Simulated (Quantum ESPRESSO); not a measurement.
# LiTaO3 (R3c): modes at Γ and the response to a field, part 3 of 3

Aim: the zone-centre modes of LiTaO3 (R3c).

Quantum ESPRESSO 7.5; DFT LDA, scalar-relativistic, plane waves, PseudoDojo norm-conserving pseudopotentials.

So far. Step 5 (Linear response at Γ): The acoustic modes at Γ come out as far as 0.8 cm⁻¹ from zero, where they should vanish, a small numerical error; the Born charges miss their sum rule by 0.15 e, too much: mesh or cutoff is short for the field response. Step 6 (Modes with the sum rule): The rule moves no optical mode by more than 0.1 cm⁻¹. The relaxed cell has a = 5.059, c = 13.612 Å (conventional setting).

## (8) Sum rules set otherwise: a sum rule for molecules or wires on a crystal

This rule also removes rotations, which suits wires and not a crystal; it is tried to see the harm.

The input, dynmat.in:

```
 &input
    fildyn='g.dyn',
    asr='one-dim',
    fileig='dynmat.eig',
    lperm=.true.,
 /
```

Launch:

```sh
> dynmat.x -in dynmat.in > dynmat.out
```

Log:

```text
[banners, grids, parts of the stress and lines that vanish by symmetry left out]
[banner, memory and clock lines left out]
Program DYNMAT v.7.5

     Reading Dynamical Matrix from file g.dyn
     ...Force constants read
     ...epsilon and Z* read
asr rotation axis in 1D system=    3
     Acoustic Sum Rule: || Z*(ASR) - Z*(orig)|| =    3.710991E-01
     Acoustic Sum Rule: ||dyn(ASR) - dyn(orig)||=    4.654340E-01
     A direction for q was not specified:TO-LO splitting will be absent

     Polarizability (A^3 units)
     multiply by 0.420450 for Clausius-Mossotti correction
        32.393125    0.000000    0.000000
        -0.000000   32.393125    0.000000
        -0.000000    0.000000   34.513079

     IR activities are in (D/A)^2/amu units

# mode   [cm-1]    [THz]      IR
    1     -0.00   -0.0000    0.0000
    2      0.00    0.0000    0.0000
    3      0.00    0.0000    0.0000
    4      0.00    0.0000    0.0000
    5    143.80    4.3111   21.1819
    6    143.80    4.3111   21.1819
    7    179.84    5.3915    0.0019
    8    194.33    5.8259    0.2275
    9    194.33    5.8259    0.2275
   10    216.34    6.4856   57.5028
   11    253.96    7.6134   12.4784
   12    253.96    7.6134   12.4784
   13    273.82    8.2090    0.6954
   14    292.50    8.7690    0.0042
[...]
24    462.84   13.8755    0.7761
   25    589.25   17.6653   61.5941
   26    597.25   17.9051   48.2744
   27    597.25   17.9051   48.2744
   28    685.65   20.5554    0.2128
   29    685.65   20.5554    0.2128
   30    888.15   26.6259    0.1700

Electronic dielectric permittivity tensor (relative, adimensional)
         5.046933    0.000000    0.000000
        -0.000000    5.046933    0.000000
        -0.000000    0.000000    5.311783

 ... with zone-center polar mode contributions
        39.474605    0.000000    0.000000
         0.000000   39.474602   -0.000001
         0.000000   -0.000001   35.355700

[end of the log left out, with the tail of the file of modes that dynmat.x writes under the same name]
```

Wall time 0.47 s (1 thread of Arm Neoverse V1, shared host).

The run ended normally, but on settings that are not sound.

The fault: a sum rule for molecules or wires on a crystal; 1 optical mode is projected out to zero frequency, as if it were a rotation.

For a crystal the rule has to be 'simple' or 'crystal'.

Zone-centre frequencies as printed; negative means imaginary. Modes:

```csv
mode,frequency (cm⁻¹)
1,0
2,0
3,0
4,0
5,143.8
6,143.8
7,179.8
8,194.3
9,194.3
10,216.3
11,254
12,254
13,273.8
14,292.5
15,324.9
16,324.9
17,386.9
18,386.9
19,397.8
20,399.6
21,399.6
22,450
23,462.8
24,462.8
25,589.2
26,597.2
27,597.2
28,685.6
29,685.6
30,888.1
```

## (9) Modes along a direction of q (1 0 0)

A longitudinal polar mode sets up a macroscopic field that stiffens it; the term hangs on the direction from which q goes to zero.

The input, dynmat.in:

```
 &input
    fildyn='g.dyn',
    asr='crystal',
    fileig='dynmat.eig',
    q(1)=1.0,
    q(2)=0.0,
    q(3)=0.0,
 /
```

Launch:

```sh
> dynmat.x -in dynmat.in > dynmat.out
```

Log:

```text
[banners, grids, parts of the stress and lines that vanish by symmetry left out]
[banner, memory and clock lines left out]
Program DYNMAT v.7.5

     Reading Dynamical Matrix from file g.dyn
     ...Force constants read
     ...epsilon and Z* read
     Acoustic Sum Rule: || Z*(ASR) - Z*(orig)|| =    4.675348E-02
     Acoustic Sum Rule: ||dyn(ASR) - dyn(orig)||=    1.953791E-05

     Polarizability (A^3 units)
     multiply by 0.420450 for Clausius-Mossotti correction
        32.393125    0.000000    0.000000
        -0.000000   32.393125    0.000000
        -0.000000    0.000000   34.513079

     IR activities are in (D/A)^2/amu units

# mode   [cm-1]    [THz]      IR
    1     -0.00   -0.0000    0.0000
    2      0.00    0.0000    0.0000
    3      0.00    0.0000    0.0000
    4    143.80    4.3111   21.1819
    5    179.66    5.3860    0.0000
    6    190.47    5.7102    0.2689
    7    194.33    5.8259    0.2275
    8    198.43    5.9488    0.3268
    9    216.22    6.4820   57.6956
   10    253.96    7.6134   12.4784
   11    273.58    8.2018    0.6775
   12    281.70    8.4450    0.6545
   13    291.65    8.7434    0.0000
   14    324.93    9.7411   13.0821
[...]
24    477.00   14.3001    4.4956
   25    597.25   17.9051   48.2744
   26    598.35   17.9381   60.5696
   27    685.24   20.5429    0.0867
   28    685.65   20.5554    0.2128
   29    853.22   25.5789  108.3535
   30    926.52   27.7762    0.0000

[end of the log left out, with the tail of the file of modes that dynmat.x writes under the same name]
```

Wall time 0.46 s (1 thread).

Read from the output:

```yaml
highest_mode_moved_by_the_lo_to_term: 853.2 cm⁻¹
```

Zone-centre frequencies as printed; negative means imaginary. Modes:

```csv
mode,frequency (cm⁻¹)
1,0
2,0
3,0
4,143.8
5,179.7
6,190.5
7,194.3
8,198.4
9,216.2
10,254
11,273.6
12,281.7
13,291.6
14,324.9
15,350.1
16,381.8
17,386.9
18,397.9
19,398.6
20,399.6
21,454.1
22,456
23,462.8
24,477
25,597.2
26,598.4
27,685.2
28,685.6
29,853.2
30,926.5
```

The field moves 9 modes; the highest of them now lies at 853 cm⁻¹, where the highest that moved away lay at 686.

## (10) Modes along a direction of q (0 0 1)

The input, dynmat.in:

```
 &input
    fildyn='g.dyn',
    asr='crystal',
    fileig='dynmat.eig',
    q(1)=0.0,
    q(2)=0.0,
    q(3)=1.0,
 /
```

Launch:

```sh
> dynmat.x -in dynmat.in > dynmat.out
```

Log:

```text
[banners, grids, parts of the stress and lines that vanish by symmetry left out]
[banner, memory and clock lines left out]
Program DYNMAT v.7.5

     Reading Dynamical Matrix from file g.dyn
     ...Force constants read
     ...epsilon and Z* read
     Acoustic Sum Rule: || Z*(ASR) - Z*(orig)|| =    4.675348E-02
     Acoustic Sum Rule: ||dyn(ASR) - dyn(orig)||=    1.953791E-05

     Polarizability (A^3 units)
     multiply by 0.420450 for Clausius-Mossotti correction
        32.393125    0.000000    0.000000
        -0.000000   32.393125    0.000000
        -0.000000    0.000000   34.513079

     IR activities are in (D/A)^2/amu units

# mode   [cm-1]    [THz]      IR
    1     -0.00   -0.0000    0.0000
    2     -0.00   -0.0000    0.0000
    3      0.00    0.0000    0.0000
    4    143.80    4.3111   21.1819
    5    143.80    4.3111   21.1819
    6    179.66    5.3860    0.0000
    7    194.33    5.8259    0.2275
    8    194.33    5.8259    0.2275
    9    253.96    7.6134   12.4784
   10    253.96    7.6134   12.4784
   11    272.81    8.1785    0.0163
   12    291.65    8.7434    0.0000
   13    324.93    9.7411   13.0821
   14    324.93    9.7411   13.0821
[...]
24    462.84   13.8755    0.7761
   25    597.25   17.9051   48.2744
   26    597.25   17.9051   48.2744
   27    685.65   20.5554    0.2128
   28    685.65   20.5554    0.2128
   29    854.73   25.6241  110.9341
   30    926.52   27.7762    0.0000

[end of the log left out, with the tail of the file of modes that dynmat.x writes under the same name]
```

It took 0.46 s on 1 thread.

Read from the output:

```yaml
highest_mode_moved_by_the_lo_to_term: 854.7 cm⁻¹
```

Zone-centre frequencies as printed; negative means imaginary. Modes:

```csv
mode,frequency (cm⁻¹)
1,0
2,0
3,0
4,143.8
5,143.8
6,179.7
7,194.3
8,194.3
9,254
10,254
11,272.8
12,291.6
13,324.9
14,324.9
15,367.8
16,386.9
17,386.9
18,397.9
19,399.6
20,399.6
21,407.2
22,454.1
23,462.8
24,462.8
25,597.2
26,597.2
27,685.6
28,685.6
29,854.7
30,926.5
```

The field moves 4 modes; the highest of them now lies at 855 cm⁻¹, where the highest that moved away lay at 598.

## (11) Modes along a direction of q (1 1 1)

The input, dynmat.in:

```
 &input
    fildyn='g.dyn',
    asr='crystal',
    fileig='dynmat.eig',
    q(1)=1.0,
    q(2)=1.0,
    q(3)=1.0,
 /
```

Launch:

```sh
> dynmat.x -in dynmat.in > dynmat.out
```

Log:

```text
[banners, grids, parts of the stress and lines that vanish by symmetry left out]
[banner, memory and clock lines left out]
Program DYNMAT v.7.5

     Reading Dynamical Matrix from file g.dyn
     ...Force constants read
     ...epsilon and Z* read
     Acoustic Sum Rule: || Z*(ASR) - Z*(orig)|| =    4.675348E-02
     Acoustic Sum Rule: ||dyn(ASR) - dyn(orig)||=    1.953791E-05

     Polarizability (A^3 units)
     multiply by 0.420450 for Clausius-Mossotti correction
        32.393125    0.000000    0.000000
        -0.000000   32.393125    0.000000
        -0.000000    0.000000   34.513079

     IR activities are in (D/A)^2/amu units

# mode   [cm-1]    [THz]      IR
    1     -0.00   -0.0000    0.0000
    2      0.00    0.0000    0.0000
[...]
29    853.75   25.5948  109.2658
   30    926.52   27.7762    0.0000

[end of the log left out, with the tail of the file of modes that dynmat.x writes under the same name]
```

It took 0.47 s on 1 thread.

Numbers from this step:

```yaml
highest_mode_moved_by_the_lo_to_term: 853.8 cm⁻¹
```

Zone-centre frequencies as printed; negative means imaginary. Modes:

```csv
mode,frequency (cm⁻¹)
1,0
2,0
3,0
4,143.8
5,167.5
6,179.7
7,194.3
8,194.5
9,241.1
10,254
11,273.1
12,291.6
13,293.5
14,324.9
15,351.9
16,382
17,386.9
18,397.9
19,398.6
20,399.6
21,450.1
22,454.1
23,462.8
24,468.3
25,597.2
26,597.9
27,685.4
28,685.6
29,853.8
30,926.5
```

The field moves 13 modes; the highest of them now lies at 854 cm⁻¹, where the highest that moved away lay at 686.

## (12) Results

| Item | Value |
| --- | --- |
| space group after relaxation | R3c |
| volume per atom | 10.1 Å³ |
| gap on the k-mesh | 3.92 eV |
| highest optical zone-centre mode (no LO-TO term) | 926.5 cm⁻¹ |
| lowest optical zone-centre mode | 143.8 cm⁻¹ |
| highest mode moved by the LO-TO term (probably not converged in the k mesh) | 854.7 cm⁻¹ |
| mean high-frequency dielectric constant (probably not converged in the k mesh) | 5.14 |
| largest Born charge in size (third of the trace) (probably not converged in the k mesh) | 7.32 e |
| mean static dielectric constant (probably not converged in the k mesh) | 38.1 |
| imaginary optical modes at the zone centre (no q mesh in this session) | none |

At the LDA level the optical modes of LiTaO3 (R3c) at the zone centre (no LO-TO term) run from 144 to 927 cm⁻¹. Along the directions run, the highest mode that the macroscopic field moves lies at 855 cm⁻¹. Lattice motion raises the mean dielectric constant from 5.135 to 38.14. The Born charges miss their sum rule by 0.15 e, a sign that the k mesh or the cutoff is short for the field response. ε∞, the Born charges and what follows from them are probably not converged in the k mesh. Of the 27 optical modes, 22 are both infrared and Raman active and 5 are silent. These are harmonic frequencies at zero temperature: anharmonic shifts and linewidths and thermal expansion are left out. Spin-orbit coupling is left out, which can matter for the heavy elements here.

[Host names and launcher messages were left out of these logs when they were recorded.]

[Logs are printed without paths, hosts, clocks, repeated set-up lines and the standing remarks that a program may print on its own settings, such as how far it seeks lower states.]

[Hosts, paths, dates, database ids (printed as entryN), source tags and the programs' standing remarks are cut or masked in the printed files.]
